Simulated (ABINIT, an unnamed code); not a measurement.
# Calcium (Fm-3m): electron-phonon coupling, part 5 of 6

How strong is the electron-phonon coupling in Calcium (Fm-3m)?

ABINIT 10.8.3; DFT PBE, scalar-relativistic, plane waves, PseudoDojo norm-conserving pseudopotentials.

So far, electron-phonon coupling constant: step 10 (coupling on the Fermi surface) 0.159. Also logarithmic mean frequency weighted by the coupling (K): step 10 173. The relaxed cell has a = 5.528 Å (conventional setting).

### 11. Electron-phonon sums

The same sum with Gaussians of 0.14 eV shows how far λ hangs on the way of summing.

Contents of eph.abi:

```
# electron-phonon driver
optdriver 7
eph_task 1
getwfk_filepath "nscfo_WFK"
getddb_filepath "all_DDB"
getdvdb_filepath "all_DVDB"
ddb_ngqpt 4 4 4
eph_intmeth 1
eph_fsmear 0.005
eph_fsewin 0.15
symdynmat 0
dipdip 0
dipquad 0
quadquad 0
ph_ngqpt 12 12 12
ph_nqshift 1
ph_qshift 0.0 0.0 0.0
ph_intmeth 1
ph_smear 3.0 meV
ph_ndivsm 8
ph_nqpath 3
ph_qpath 
    0.0 0.0 0.0
    0.5 0.0 0.5
    0.625 0.25 0.625
prtphdos 0

# basis, mesh and filling
ecut 28.0
ngkpt 16 16 16
nshiftk 1
shiftk 0.0 0.0 0.0
istwfk *1
occopt 7
tsmear 0.01
nband 11
nstep 100
diemac 1000000.0
prtebands 0
prtgsr 0

# cell and atoms
acell 3*1.0 Angstrom
rprim 
    0.0 2.76386458 2.76386458
    2.76386458 0.0 2.76386458
    2.76386458 2.76386458 0.0
ntypat 1
znucl 20
natom 1
typat 1
xred 
    0.0 0.0 0.0
pp_dirpath "./pseudo"
pseudos "Ca.upf"
```

Launch:

```
OMP_NUM_THREADS=1 mpirun -n 4 abinit eph.abi > eph.log
```

eph.abo, the main output file:

```text
[banners, grids, parts of the stress and lines that vanish by symmetry left out]
- input  file    -> eph.abi
- output file    -> eph.abo
- root for input  files -> ephi
- root for output files -> epho

 Symmetries : space group Fm -3 m (#225); Bravais cF (face-center cubic)
================================================================================
 Values of the parameters that define the memory need of the present run
     intxc =       0    ionmov =       0      iscf =       7    lmnmax =       6
     lnmax =       6     mgfft =      36  mpssoang =       3    mqgrid =    3001
     natom =       1  nloc_mem =       1    nspden =       1   nspinor =       1
    nsppol =       1      nsym =      48    n1xccc =    2501    ntypat =       1
    occopt =       7   xclevel =       2
-    mband =          11        mffmem =           1         mkmem =          37
       mpw =        2044          nfft =       46656          nkpt =         145
================================================================================
================================================================================

--------------------------------------------------------------------------------
------------- Echo of variables that govern the present computation ------------
--------------------------------------------------------------------------------
-
- outvars: echo of selected default values
-   iomode0 =  0 , fftalg0 =312 , wfoptalg0 =  0
-
- outvars: echo of global parameters not present in the input file
-  max_nthreads =    1
-
 -outvars: echo values of preprocessed input variables --------
            acell      1.8897261259E+00  1.8897261259E+00  1.8897261259E+00 Bohr
              amu      4.00780000E+01
        ddb_ngqpt        4    4    4
           dipdip           0
          dipquad           0
             ecut      2.80000000E+01 Hartree
       eph_fsewin      1.50000000E-01 Hartree
       eph_fsmear      5.00000000E-03 Hartree
      eph_intmeth           1
-          fftalg         312
           istwfk        1    0    0    0    0    0    0    0    1    0
                         0    0    0    0    0    0    0    0    0    0
                         0    0    0    0    0    0    0    0    0    0
                         0    0    0    0    0    0    0    0    0    0
                         0    0    0    0    0    0    0    0    0    0
                       outvar_i_n : Printing only first  50 k-points.
              ixc     -101130
              kpt      0.00000000E+00  0.00000000E+00  0.00000000E+00
                       6.25000000E-02  0.00000000E+00  0.00000000E+00
                       1.25000000E-01  0.00000000E+00  0.00000000E+00
                       1.87500000E-01  0.00000000E+00  0.00000000E+00
                       [...]
                       outvar_i_n : Printing only first  50 k-points.
         kptrlatt       16    0    0      0   16    0      0    0   16
          kptrlen      1.18181802E+02
P           mkmem          37
            natom           1
            nband          11
            ngfft          36      36      36
             nkpt         145
            nstep         100
             nsym          48
           ntypat           1
              occ      2.000000  2.000000  2.000000  2.000000  2.000000  0.000000
                       0.000000  0.000000  0.000000  0.000000  0.000000
                       2.000000  2.000000  2.000000  2.000000  2.000000  0.000000
                       0.000000  0.000000  0.000000  0.000000  0.000000
                       [...]
                       prtocc : prtvol=0, do not print more k-points.
           occopt           7
        optdriver           7
       ph_intmeth        1
        ph_ndivsm           8
         ph_ngqpt       12   12   12
        ph_nqpath           3
         ph_smear      1.10247967E-04 Hartree
        prtebands           0
           prtgsr           0
         prtphdos           0
         quadquad           0
            rprim      0.0000000000E+00  2.7638645800E+00  2.7638645800E+00
                       2.7638645800E+00  0.0000000000E+00  2.7638645800E+00
                       2.7638645800E+00  2.7638645800E+00  0.0000000000E+00
          spgroup         225
        symdynmat        0
           symrel      1  0  0   0  1  0   0  0  1      -1  0  0   0 -1  0   0  0 -1
                       0 -1  1   0 -1  0   1 -1  0       0  1 -1   0  1  0  -1  1  0
                      -1  0  0  -1  0  1  -1  1  0       1  0  0   1  0 -1   1 -1  0
                       0  1 -1   1  0 -1   0  0 -1       0 -1  1  -1  0  1   0  0  1
                       [...]
            typat      1
              wtk        0.00024    0.00195    0.00195    0.00195    0.00195    0.00195
                         0.00195    0.00195    0.00098    0.00146    0.00586    0.00586
                         0.00586    0.00586    0.00586    0.00586    0.00586    0.00586
                         0.00586    0.00586    0.00586    0.00586    0.00586    0.00293
                       [...]
                       outvars : Printing only first  50 k-points.
            znucl       20.00000

================================================================================

 chkinp: Checking input parameters for consistency.

================================================================================
== DATASET  1 ==================================================================
-   mpi_nproc: 4, omp_nthreads: 1 (-1 if OMP is not activated)

--- !DatasetInfo
iteration_state: {dtset: 1, }
dimensions: {natom: 1, nkpt: 145, mband: 11, nsppol: 1, nspinor: 1, nspden: 1, mpw: 2044, }
cutoff_energies: {ecut:  28.0, pawecutdg:  -1.0, }
electrons: {nelect:   1.00000000E+01, charge:   0.00000000E+00, occopt:   7.00000000E+00, tsmear:   1.00000000E-02, }
meta: {optdriver: 7, eph_task: 1, }
...

 mkfilename: getwfk from: nscfo_WFK

 mkfilename: getddb from: all_DDB

 mkfilename: getdvdb from: all_DVDB

- Reading GS states from WFK file: nscfo_WFK
- Reading DDB from file: all_DDB
- Reading DVDB from file: all_DVDB

  ==== Info on the Cryst% object ====
 Real(R)+Recip(G) space primitive vectors, cartesian coordinates (Bohr,Bohr^-1):
 R(1)=  0.0000000  5.2229471  5.2229471  G(1)= -0.0957314  0.0957314  0.0957314
 R(2)=  5.2229471  0.0000000  5.2229471  G(2)=  0.0957314 -0.0957314  0.0957314
 R(3)=  5.2229471  5.2229471  0.0000000  G(3)=  0.0957314  0.0957314 -0.0957314
 Unit cell volume ucvol=  2.8495539E+02 bohr^3
 Angles (23,13,12)=  6.00000000E+01  6.00000000E+01  6.00000000E+01 degrees
 Time-reversal symmetry is present
 Reduced atomic positions [iatom, xred, symbol]:
    1)    0.0000000  0.0000000  0.0000000  Ca

 DDB file with 8 blocks has been read.
- Cannot find dielectric tensor and Born effective charges in DDB file: all_DDB
 Values initialized with zeros.
- Cannot find quadrupole tensor in DDB file: all_DDB
 Values initialized with zeros.
       Homogeneous q point set in the B.Z.
 Grid q points  :       64
  1)   0.00000000E+00  0.00000000E+00  0.00000000E+00
  2)   2.50000000E-01  0.00000000E+00  0.00000000E+00
  3)   5.00000000E-01  0.00000000E+00  0.00000000E+00
  4)  -2.50000000E-01  0.00000000E+00  0.00000000E+00
  5)   0.00000000E+00  2.50000000E-01  0.00000000E+00
  6)   2.50000000E-01  2.50000000E-01  0.00000000E+00
  7)   5.00000000E-01  2.50000000E-01  0.00000000E+00
  8)  -2.50000000E-01  2.50000000E-01  0.00000000E+00
  9)   0.00000000E+00  5.00000000E-01  0.00000000E+00
 10)   2.50000000E-01  5.00000000E-01  0.00000000E+00
 11)   5.00000000E-01  5.00000000E-01  0.00000000E+00
 12)  -2.50000000E-01  5.00000000E-01  0.00000000E+00
 13)   0.00000000E+00 -2.50000000E-01  0.00000000E+00
 14)   2.50000000E-01 -2.50000000E-01  0.00000000E+00
[...]
58)   2.50000000E-01  5.00000000E-01 -2.50000000E-01
 59)   5.00000000E-01  5.00000000E-01 -2.50000000E-01
 60)  -2.50000000E-01  5.00000000E-01 -2.50000000E-01
 61)   0.00000000E+00 -2.50000000E-01 -2.50000000E-01
 62)   2.50000000E-01 -2.50000000E-01 -2.50000000E-01
 63)   5.00000000E-01 -2.50000000E-01 -2.50000000E-01
 64)  -2.50000000E-01 -2.50000000E-01 -2.50000000E-01

 The interatomic forces have been obtained

--- Pseudopotential description ------------------------------------------------
- pspini: atom type   1  psp file is ./pseudo/Ca.upf

   1.23347192E+02                                ecore*ucvol(ha*bohr**3)
--------------------------------------------------------------------------------

 Linear tetrahedron method.
 Mesh step:  10.0 (meV) with npts: 5688
 From emin: -42.0 to emax:  14.8 (eV)
 Number of k-points in the IBZ: 145
 Fermi level:   3.82082586E+00 (eV)
 Total electron DOS at Fermi level in states/eV:   1.37820177E+00
 Total number of electrons at eF:   10.0

- Writing electron DOS to file: epho_EDOS

 ==== Fermi surface info ====
 FS integration done with gaussian method and broadening:  0.1 (meV)
 Total number of k-points in the full mesh: 4096
 For spin: 1
    Number of BZ k-points close to the Fermi surface: 4096 [100.0 %]
    Maximum number of bands crossing the Fermi level: 6
    min band: 5
    Max band: 10

 q-point =    0.000000E+00    0.000000E+00    0.000000E+00
 Mode number    Frequency (Ha)  Linewidth (Ha)  Lambda(q,n)
    1        0.000000E+00    0.000000E+00    0.000000E+00
    2        0.000000E+00    0.000000E+00    0.000000E+00
    3        0.000000E+00    0.000000E+00    0.000000E+00

 q-point =    2.500000E-01    0.000000E+00    0.000000E+00
 Mode number    Frequency (Ha)  Linewidth (Ha)  Lambda(q,n)
    1        2.404456E-04    5.238171E-07    7.690112E-02
    2        2.404456E-04    5.238146E-07    7.690075E-02
    3        5.222016E-04    2.535533E-06    7.891864E-02

 q-point =    5.000000E-01    0.000000E+00    0.000000E+00
 Mode number    Frequency (Ha)  Linewidth (Ha)  Lambda(q,n)
    1        3.472853E-04    1.594480E-07    1.122103E-02
    2        3.472853E-04    1.594502E-07    1.122119E-02
    3        6.946771E-04    3.496497E-06    6.149699E-02

 q-point =    2.500000E-01    2.500000E-01    0.000000E+00
 Mode number    Frequency (Ha)  Linewidth (Ha)  Lambda(q,n)
    1        4.094970E-04    1.170444E-07    5.924281E-03
    2        4.094970E-04    1.170444E-07    5.924283E-03
    3        5.028156E-04    1.378179E-06    4.626737E-02

 q-point =    5.000000E-01    2.500000E-01    0.000000E+00
 Mode number    Frequency (Ha)  Linewidth (Ha)  Lambda(q,n)
    1        4.777853E-04    3.468291E-07    1.289545E-02
    2        5.265476E-04    5.028220E-07    1.539309E-02
[...]
q-point =   -2.500000E-01    2.500000E-01    0.000000E+00
 Mode number    Frequency (Ha)  Linewidth (Ha)  Lambda(q,n)
[...]
3        6.170447E-04    6.148047E-06    1.370537E-01

 q-point =    5.000000E-01    5.000000E-01    0.000000E+00
 Mode number    Frequency (Ha)  Linewidth (Ha)  Lambda(q,n)
    1        5.812314E-04    1.118557E-07    2.810260E-03
    2        5.812314E-04    1.118557E-07    2.810261E-03
    3        7.495565E-04    1.973721E-06    2.981698E-02

 q-point =   -2.500000E-01    5.000000E-01    2.500000E-01
 Mode number    Frequency (Ha)  Linewidth (Ha)  Lambda(q,n)
    1        4.899445E-04    7.903391E-07    2.794514E-02
    2        6.691818E-04    4.806268E-07    9.109748E-03
    3        6.691818E-04    4.806188E-07    9.109597E-03

 lambda=   0.1105

== END DATASET(S) ==============================================================
================================================================================

 -outvars: echo values of variables after computation
            acell      1.8897261259E+00  1.8897261259E+00  1.8897261259E+00 Bohr
           etotal      0.0000000000E+00
            fcart      0.0000000000E+00  0.0000000000E+00  0.0000000000E+00
           strten      0.0000000000E+00  0.0000000000E+00  0.0000000000E+00
================================================================================
```

This step gave:

```
electron-phonon coupling constant                   : 0.1105
logarithmic mean frequency weighted by the coupling : 149.8 K
```

Couplings of single modes at the solved wavevectors; frequencies and widths converted from Hartree. Mode couplings:

```
 q (fractions)  mode  frequency (cm⁻¹)  lambda  linewidth (GHz)
      0.25 0 0     1              52.8  0.0769             3.45
      0.25 0 0     2              52.8  0.0769             3.45
      0.25 0 0     3             114.6  0.0789            16.68
       0.5 0 0     1              76.2  0.0112             1.05
       0.5 0 0     2              76.2  0.0112             1.05
       0.5 0 0     3             152.5  0.0615            23.01
   0.25 0.25 0     1              89.9  0.0059             0.77
   0.25 0.25 0     2              89.9  0.0059             0.77
   0.25 0.25 0     3             110.4  0.0463             9.07
    0.5 0.25 0     1             104.9  0.0129             2.28
    0.5 0.25 0     2             115.6  0.0154             3.31
    0.5 0.25 0     3             151.4  0.0434               16
  -0.25 0.25 0     1                74  0.0622             5.48
  -0.25 0.25 0     2             121.4  0.0028             0.67
  -0.25 0.25 0     3             135.4  0.1371            40.45
     0.5 0.5 0     1             127.6  0.0028             0.74
     0.5 0.5 0     2             127.6  0.0028             0.74
     0.5 0.5 0     3             164.5  0.0298            12.99
-0.25 0.5 0.25     1             107.5  0.0279              5.2
-0.25 0.5 0.25     2             146.9  0.0091             3.16
-0.25 0.5 0.25     3             146.9  0.0091             3.16
```

ω_log is not in the output file: it is worked out here from the mode couplings with the weights of the stars. The run also writes an interpolated α²F; it is smeared by 3 meV, which distorts soft spectra, and is not used here.

λ sums to 0.11 on the q mesh, where the acoustic modes at Γ count as zero, against 0.16 by tetrahedra; the strongest single coupling, 0.14, is that of mode 3 at q = (-0.25 0.25 0).

### 12. Coupling on the Fermi surface

The same sum with Gaussians of 0.27 eV shows how far λ hangs on the way of summing.

Edit eph.abi of step 11 so:

```diff
@@ -8,3 +8,3 @@
 eph_intmeth 1
-eph_fsmear 0.005
+eph_fsmear 0.01
 eph_fsewin 0.15
```

eph.abo, the main output file:

```text
[banners, grids, parts of the stress and lines that vanish by symmetry left out]
- input  file    -> eph.abi
- output file    -> eph.abo
- root for input  files -> ephi
[...]
Symmetries : space group Fm -3 m (#225); Bravais cF (face-center cubic)
[...]
mpw =        2044          nfft =       46656          nkpt =         145
[...]
== DATASET  1 ==================================================================
[...]
cutoff_energies: {ecut:  28.0, pawecutdg:  -1.0, }
[...]
Total number of k-points in the full mesh: 4096
[...]
lambda=   0.1021
[...]
fcart      0.0000000000E+00  0.0000000000E+00  0.0000000000E+00
           strten      0.0000000000E+00  0.0000000000E+00  0.0000000000E+00
================================================================================

[key lines of the parts left out:]
Fermi level:   3.82082586E+00 (eV)
```

Read from the output:

- electron-phonon coupling constant: 0.1021
- logarithmic mean frequency weighted by the coupling: 143.2 K

Couplings of single modes at the solved wavevectors; frequencies and widths converted from Hartree. Mode couplings:

| q (fractions) | mode | frequency (cm⁻¹) | lambda | linewidth (GHz) |
| --- | --- | --- | --- | --- |
| 0.25 0 0 | 1 | 52.8 | 0.0809 | 3.63 |
| 0.25 0 0 | 2 | 52.8 | 0.0809 | 3.63 |
| 0.25 0 0 | 3 | 114.6 | 0.0649 | 13.73 |
| 0.5 0 0 | 1 | 76.2 | 0.0302 | 2.82 |
| 0.5 0 0 | 2 | 76.2 | 0.0302 | 2.82 |
| 0.5 0 0 | 3 | 152.5 | 0.0569 | 21.29 |
| 0.25 0.25 0 | 1 | 89.9 | 0.0151 | 1.96 |
| 0.25 0.25 0 | 2 | 89.9 | 0.0151 | 1.96 |
| 0.25 0.25 0 | 3 | 110.4 | 0.0563 | 11.03 |
| 0.5 0.25 0 | 1 | 104.9 | 0.0149 | 2.63 |
| 0.5 0.25 0 | 2 | 115.6 | 0.0213 | 4.58 |
| 0.5 0.25 0 | 3 | 151.4 | 0.0346 | 12.76 |
| -0.25 0.25 0 | 1 | 74 | 0.0478 | 4.21 |
| -0.25 0.25 0 | 2 | 121.4 | 0.0097 | 2.29 |
| -0.25 0.25 0 | 3 | 135.4 | 0.073 | 21.55 |
| 0.5 0.5 0 | 1 | 127.6 | 0.0052 | 1.36 |
| 0.5 0.5 0 | 2 | 127.6 | 0.0052 | 1.36 |
| 0.5 0.5 0 | 3 | 164.5 | 0.0289 | 12.58 |
| -0.25 0.5 0.25 | 1 | 107.5 | 0.0302 | 5.62 |
| -0.25 0.5 0.25 | 2 | 146.9 | 0.014 | 4.86 |
| -0.25 0.5 0.25 | 3 | 146.9 | 0.014 | 4.86 |

ω_log is not in the output file: it is worked out here from the mode couplings with the weights of the stars. The run also writes an interpolated α²F; it is smeared by 3 meV, which distorts soft spectra, and is not used here.

λ sums to 0.10 on the q mesh, where the acoustic modes at Γ count as zero, against 0.16 by tetrahedra; the strongest single coupling, 0.081, is that of mode 1 at q = (0.25 0 0).

### 13. The ways of summing compared

On a dense enough mesh, tetrahedra and narrow Gaussians give the same coupling.

λ by way of summing:

| Fermi-surface sums | lambda (q mesh) | ω_log (K) |
| --- | --- | --- |
| tetrahedra | 0.1594 | 172.9 |
| Gaussian 0.005 Ha | 0.1105 | 149.8 |
| Gaussian 0.01 Ha | 0.1021 | 143.2 |

An estimate of Tc was made after this but is left out, as negligible.

On the q mesh λ spans 0.10 to 0.16, the two Gaussian sums agreeing with each other and not with the tetrahedra, so it is not settled.

(Part 5 of 6 ends here.)

[Host names and launcher messages were left out of these logs when they were recorded.]

[Logs are printed without paths, hosts, clocks, repeated set-up lines and the standing remarks that a program may print on its own settings, such as how far it seeks lower states.]

[Hosts, paths, dates, database ids (printed as entryN), source tags and the programs' standing remarks are cut or masked in the printed files.]
